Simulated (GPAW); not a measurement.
## Optical response of CdSe

Wanted: where CdSe starts to absorb, how strongly, and its refractive index.

Calculated with GPAW 26.7.0; DFT, LDA, plane-wave PAW (GPAW data sets), scalar-relativistic, RPA, optical limit.

### Step 1. The starting structure

Symmetry: F-43m, No. 216, cubic system. The conventional cell has a = 6.141 Å, b = 6.141 Å, c = 6.141 Å, α = 90.00°, β = 90.00°, γ = 90.00°. Cd has 4 Se at 2.66 Å nearest. Nearest to Se lie 4 Cd at 2.66 Å. Farther neighbours and most contacts between anions are not listed.

As a file:

```cif
data_structure
_symmetry_space_group_name_H-M 'F-43m'
_symmetry_Int_Tables_number 216
_cell_length_a 6.1405
_cell_length_b 6.1405
_cell_length_c 6.1405
_cell_angle_alpha 90.000
_cell_angle_beta 90.000
_cell_angle_gamma 90.000
_cell_volume 231.54
loop_
_atom_site_label
_atom_site_type_symbol
_atom_site_symmetry_multiplicity
_atom_site_Wyckoff_symbol
_atom_site_fract_x
_atom_site_fract_y
_atom_site_fract_z
_atom_site_occupancy
Cd1 Cd 4 a 0.00000 0.00000 0.00000 1
Se1 Se 4 d 0.25000 0.25000 0.75000 1
```

### Step 2. Bands for the response

The response needs many more empty bands than the density does.

This step: DFT, LDA, plane-wave PAW (GPAW data sets), scalar-relativistic, bands at fixed density (GPAW 26.7.0).

Input file nscf.py:

```python
from ase.dft.bandgap import bandgap
from gpaw import GPAW, FermiDirac

calc = GPAW('gs.gpw').fixed_density(kpts={'size': (10, 10, 10), 'gamma': True}, nbands=58, convergence={'bands': 52},
                                    occupations=FermiDirac(0.001), txt='nscf.txt')
print('gap (eV)', bandgap(calc, output=None)[0])
print('direct gap (eV)', bandgap(calc, direct=True, output=None)[0])
print('top band over the Fermi level (eV)', min(calc.get_eigenvalues(kpt=k)[51] for k in range(len(calc.get_ibz_k_points()))) - calc.get_fermi_level())
calc.write('full.gpw', mode='all')
```

Command:

```sh
$ OMP_NUM_THREADS=1 python nscf.py
```

Numbers of over 12 decimals in the logs are rounded to 6 here.

Output:

```text
Diagonalizing LCAO Hamiltonian
Converting LCAO to pw mode
convergence criteria:
- Maximum integral of absolute [eigenst]ate change: 4e-08 eV^2 / valence electron
maximum number of iterations: 150

SCF iterations
|iter     |      energy | eigst |  dens |
|iter:   1||             | +3.91 |       |
|iter:   2||             | +2.62 |       |
|iter:   3||             | +1.53 |       |
|iter:   4||             | +0.28 |       |
|iter:   5||             | -0.71 |       |
|iter:   6||             | -1.69 |       |
|iter:   7||             | -2.44 |       |
|iter:   8||             | -3.34 |       |
|iter:   9||             | -4.08 |       |
|iter:  10||             | -4.96 |       |
|iter:  11||             | -5.69 |       |
|iter:  12||             | -6.52 |       |
|iter:  13||             | -7.00 |       |
|iter:  14||             | -7.38 |       |
|iter:  15||             | -7.73c|       |
SCF steps: 15
  __  _  _
 | _ |_)|_||  |
 |__||  | ||/\| - 26.7.0

Versions:
  Python: 3.12.14
  ASE:    3.29.0
  Numpy:  2.5.5
  Scipy:  1.18.1
  Libxc:  7.0.0

Input parameters:
  mode=PW(ecut=500.0),
  convergence={'bands': 52},
  gpts=array([24, 24, 24]),
  kpts=MonkhorstPack(size=(10, 10, 10), gamma=True),
  maxiter=150,
  nbands=58,
  occupations=Occupations(name='fermi-dirac', width=0.001, fixmagmom=False),
  parallel={},
  xc=XC(name='LDA')

--- standard output ---
gap (eV) 0.266928
direct gap (eV) 0.266928
top band over the Fermi level (eV) 38.514907
```

Wall time 95 s (1 thread of Arm Neoverse V2, shared host); peak memory 0.23 GiB.

Read-outs, printed or worked out from the files:

- gap on the k-mesh: 0.2669 eV
- direct gap on the mesh: 0.2669 eV

### Step 3. Dielectric function, RPA

Local fields let the induced charge screen the field inside the cell, which as a rule lowers ε, most along directions where the density is uneven.

This step: DFT, LDA, plane-wave PAW (GPAW data sets), scalar-relativistic, RPA, optical limit (GPAW 26.7.0).

Input file df.py:

```python
from gpaw.response.df import DielectricFunction

df = DielectricFunction('full.gpw', frequencies={'type': 'nonlinear', 'domega0': 0.03, 'omega2': 8},
                        ecut=50,
                        eta=0.15,
                        nbands=52,
                        txt='df.txt')
for direction in ['x']:
    df.get_dielectric_function(xc='RPA', direction=direction, filename=f'df_{direction}.csv')
```

Command:

```sh
$ OMP_NUM_THREADS=1 python df.py
```

Output:

```text
Using integrator: PointIntegrator
NonLinearFrequencyDescriptor(from 0.000 to 57.067 eV, 482 points)
Nonperiodic BCs:  [False False False]
Using integrator: PointIntegrator
NonLinearFrequencyDescriptor(from 0.000 to 57.067 eV, 482 points)
Nonperiodic BCs:  [False False False]

Calculating chi0 body with:
    Ground state adapter containing:
    Number of spins: 1
    Number of kpoints: 1000
    Number of irreducible kpoints: 47
    Number of completely occupied states: 9
    Number of partially occupied states: 9

    Linear response parametrization:
    q_c: [0.0, 0.0, 0.0]
    Number of frequency points: 482
    Planewave cutoff: 50.0
    Number of bands: 52
    Number of planewaves: 59
    Broadening (eta): 0.15

Integrating chi0 body.

Symmetries of q_c:
    Direct symmetries (Uq -> q): 24
    Indirect symmetries (TUq -> q): 24
In total 48 allowed symmetries.

47 groups of equivalent kpoints. 95.3% reduction.

Integral kind: spectral function

Calculating chi0 optical extensions with:
    Ground state adapter containing:
    Number of spins: 1
    Number of kpoints: 1000
    Number of irreducible kpoints: 47
    Number of completely occupied states: 9
    Number of partially occupied states: 9

    Linear response parametrization:
    Number of frequency points: 482
    Planewave cutoff: 50.0
    Number of bands: 52
    Number of planewaves: 59
    Broadening (eta): 0.15
Integrating chi0 head and wings.

Symmetries of q_c:
    Direct symmetries (Uq -> q): 24
    Indirect symmetries (TUq -> q): 24
In total 48 allowed symmetries.

47 groups of equivalent kpoints. 95.3% reduction.

Integral kind: spectral function wings
```

The job ended after 12 s (1 thread; peak memory 0.31 GiB).

Read-outs, printed or worked out from the files:

```
electronic dielectric constant ε∞, mean over x, y and z (by symmetry where fewer were run) : 25.57
```

Some rows of df_x.csv (energy; Re and Im without local fields; Re and Im with them):

```text
0.000000, 26.423674, 0.000000, 25.570762, -0.000000
0.429336, 2.626096, 8.986612, 1.796387, 8.995982
0.878195, 7.567791, 1.647709, 6.690439, 1.619982
1.347938, 6.475738, 3.004478, 5.580375, 2.947840
1.840057, 8.076406, 3.038266, 7.077561, 2.892833
2.356191, 9.022572, 3.542656, 7.877892, 3.233846
2.898142, 7.122716, 4.805858, 6.015054, 4.379942
3.467895, 4.613687, 6.912337, 3.855477, 6.372708
4.067647, 5.954098, 5.754498, 4.718242, 4.928020
4.699832, 6.170809, 6.334886, 4.656063, 5.001704
5.367152, 1.513914, 8.961161, 1.501670, 7.123868
6.072622, 0.371006, 5.091930, 0.032545, 4.010922
6.819608, -0.305100, 7.194152, 0.828949, 5.215230
7.611886, -2.631813, 5.111814, -0.666228, 4.725385
8.453705, -2.023090, 2.495284, -1.395648, 2.622534
9.349861, -1.070114, 1.624444, -0.768553, 1.530358
10.305790, -0.623101, 1.595529, -0.241221, 1.390363
11.327680, -0.605645, 1.245179, -0.169854, 1.224268
12.422601, -0.148052, 0.808303, 0.007474, 0.812156
13.598673, 0.193254, 0.905851, 0.333398, 0.742031
```

The Im ε, E ∥ x has structure finer than the step of the table below, so its rows give means over 0.5 eV, whole bins alone (the curve runs from 0 to 14.0 eV). Peaks (eV: height): 0.27: 19.2, 5.12: 7.51.

Sum at mesh points, not converged in k; values under the direct gap are tails of Lorentzian lines. The Im ε, E ∥ x by photon energy; means over each step:

| photon energy (eV) | Im ε, E ∥ x |
| --- | --- |
| 0.5 | 8.07 |
| 1.0 | 2.53 |
| 1.5 | 2.63 |
| 2.0 | 2.98 |
| 2.5 | 4.48 |
| 3.0 | 5.23 |
| 3.5 | 5.84 |
| 4.0 | 4.80 |
| 4.5 | 5.06 |
| 5.0 | 6.98 |
| 5.5 | 6.73 |
| 6.0 | 4.45 |
| 6.5 | 4.62 |
| 7.0 | 5.30 |
| 7.5 | 4.57 |
| 8.0 | 3.48 |
| 8.5 | 2.45 |
| 9.0 | 1.74 |
| 9.5 | 1.49 |
| 10.0 | 1.30 |
| 10.5 | 1.33 |
| 11.0 | 1.14 |
| 11.5 | 1.11 |
| 12.0 | 0.846 |
| 12.5 | 0.764 |
| 13.0 | 0.713 |
| 13.5 | 0.724 |

The reflectivity at normal incidence, E ∥ x has structure finer than the step of the table below, so its rows give means over 0.5 eV, whole bins alone (the curve runs from 0 to 14.0 eV). Peaks (eV: height): 0.24: 48.0, 1.18: 25.7, 3.18: 28.9, 5.56: 35.3, 8.03: 42.5, 11.63: 26.0.

Sum at mesh points, not converged in k. Table of reflectivity at normal incidence, E ∥ x by photon energy; means over each step:

| photon energy (eV) | reflectivity at normal incidence, E ∥ x (%) |
| --- | --- |
| 0.5 | 29.9 |
| 1.0 | 22.6 |
| 1.5 | 21.1 |
| 2.0 | 23.0 |
| 2.5 | 26.1 |
| 3.0 | 26.1 |
| 3.5 | 26.3 |
| 4.0 | 23.2 |
| 4.5 | 24.0 |
| 5.0 | 30.1 |
| 5.5 | 33.6 |
| 6.0 | 28.4 |
| 6.5 | 24.6 |
| 7.0 | 31.8 |
| 7.5 | 33.4 |
| 8.0 | 41.2 |
| 8.5 | 39.1 |
| 9.0 | 37.2 |
| 9.5 | 30.9 |
| 10.0 | 26.4 |
| 10.5 | 23.5 |
| 11.0 | 22.0 |
| 11.5 | 23.3 |
| 12.0 | 20.8 |
| 12.5 | 17.1 |
| 13.0 | 13.1 |
| 13.5 | 9.86 |

The loss function −Im 1/ε at q → 0, E ∥ x has structure finer than the step of the table below, so its rows give means over 0.5 eV, whole bins alone (the curve runs from 0 to 14.0 eV). Peaks (eV: height): 12.67: 1.42.

Sum at mesh points, not converged in k; values under the direct gap are tails of Lorentzian lines. Loss function −Im 1/ε at q → 0, E ∥ x against energy loss; means over each step:

| energy loss (eV) | loss function −Im 1/ε at q → 0, E ∥ x |
| --- | --- |
| 0.5 | 0.0968 |
| 1.0 | 0.0424 |
| 1.5 | 0.0556 |
| 2.0 | 0.0505 |
| 2.5 | 0.0602 |
| 3.0 | 0.0774 |
| 3.5 | 0.116 |
| 4.0 | 0.118 |
| 4.5 | 0.120 |
| 5.0 | 0.109 |
| 5.5 | 0.147 |
| 6.0 | 0.227 |
| 6.5 | 0.199 |
| 7.0 | 0.186 |
| 7.5 | 0.214 |
| 8.0 | 0.229 |
| 8.5 | 0.306 |
| 9.0 | 0.420 |
| 9.5 | 0.560 |
| 10.0 | 0.698 |
| 10.5 | 0.717 |
| 11.0 | 0.848 |
| 11.5 | 0.862 |
| 12.0 | 1.16 |
| 12.5 | 1.31 |
| 13.0 | 1.34 |
| 13.5 | 1.20 |

The Im ε, E ∥ x has structure finer than the step of the table below, so its rows give means over 0.5 eV, whole bins alone (the curve runs from 0 to 14.0 eV). Peaks (eV: height): without local fields 0.27: 19.3, 3.18: 7.27, 5.08: 9.49, 6.55: 7.65; with local fields 0.27: 19.2, 5.12: 7.51.

Sum at mesh points, not converged in k; values under the direct gap are tails of Lorentzian lines. The Im ε, E ∥ x by photon energy; means over each step:

| photon energy (eV) | without local fields | with local fields |
| --- | --- | --- |
| 0.5 | 8.07 | 8.07 |
| 1.0 | 2.58 | 2.53 |
| 1.5 | 2.71 | 2.63 |
| 2.0 | 3.17 | 2.98 |
| 2.5 | 4.87 | 4.48 |
| 3.0 | 5.80 | 5.23 |
| 3.5 | 6.36 | 5.84 |
| 4.0 | 5.48 | 4.80 |
| 4.5 | 6.10 | 5.06 |
| 5.0 | 8.93 | 6.98 |
| 5.5 | 8.26 | 6.73 |
| 6.0 | 5.65 | 4.45 |
| 6.5 | 6.90 | 4.62 |
| 7.0 | 6.78 | 5.30 |
| 7.5 | 5.18 | 4.57 |
| 8.0 | 3.16 | 3.48 |
| 8.5 | 2.33 | 2.45 |
| 9.0 | 1.76 | 1.74 |
| 9.5 | 1.59 | 1.49 |
| 10.0 | 1.46 | 1.30 |
| 10.5 | 1.47 | 1.33 |
| 11.0 | 1.24 | 1.14 |
| 11.5 | 1.04 | 1.11 |
| 12.0 | 0.809 | 0.846 |
| 12.5 | 0.768 | 0.764 |
| 13.0 | 0.777 | 0.713 |
| 13.5 | 0.856 | 0.724 |

From ε follow the optical constants at some laser and lamp lines:

| wavelength (nm) | n | k | R (%) | 1/α |
| --- | --- | --- | --- | --- |
| 532 | 2.82 | 0.548 | 24.3 | 77 nm |
| 450 | 2.60 | 0.951 | 25.0 | 38 nm |
| 405 | 2.83 | 0.939 | 27.2 | 34 nm |
| 365 | 2.51 | 1.306 | 28.4 | 22 nm |
| 308 | 2.37 | 0.971 | 22.9 | 25 nm |
| 248 | 2.46 | 1.500 | 30.8 | 13 nm |
| 193 | 1.80 | 1.214 | 22.7 | 13 nm |

Below the direct gap, k and the depth come from the tails of the Lorentzian lines, not from transitions.

Rows near the edge hang on the gap, which this functional as a rule makes too small, and phonon-assisted absorption is left out.

### Step 4. What came out

```
electronic dielectric constant ε∞, mean over x, y and z (by symmetry where fewer were run) (RPA) : 25.6
```

What this shows: At this level (LDA, RPA) CdSe has ε∞ = 25.6 and n = 2.47 at 1550 nm. On the mesh the gap is 0.27 eV and the least direct gap 0.27 eV. Local fields change the static value along x from 26.42 to 25.57 (-3 %). Excitons and phonon-assisted transitions are missing; LDA gaps are as a rule too small, which pulls the onset down and ε∞ up. The gap is small and seen on the mesh alone; bands may touch between the points, and no carriers' term was added. In this version of GPAW the matrix elements of the optical limit are incomplete, which can lower ε − 1 by up to a tenth where first-row anions or d states rule, and shift it by more in d metals. The sum runs over mesh points 0.18 Å⁻¹ apart with no interpolation, so peaks are partly noise of the mesh; over so small a direct gap single mesh points weigh heavily, so ε∞, n and their changes from run to run can be far off.

[Machine, clock and banner lines and Python warnings are left out of the logs.]

[Logs are printed without paths, hosts, clocks, repeated set-up lines and the standing remarks that a program may print on its own settings, such as how far it seeks lower states.]

[Hosts, paths, dates, database ids (printed as entryN), source tags and the programs' standing remarks are cut or masked in the printed files.]
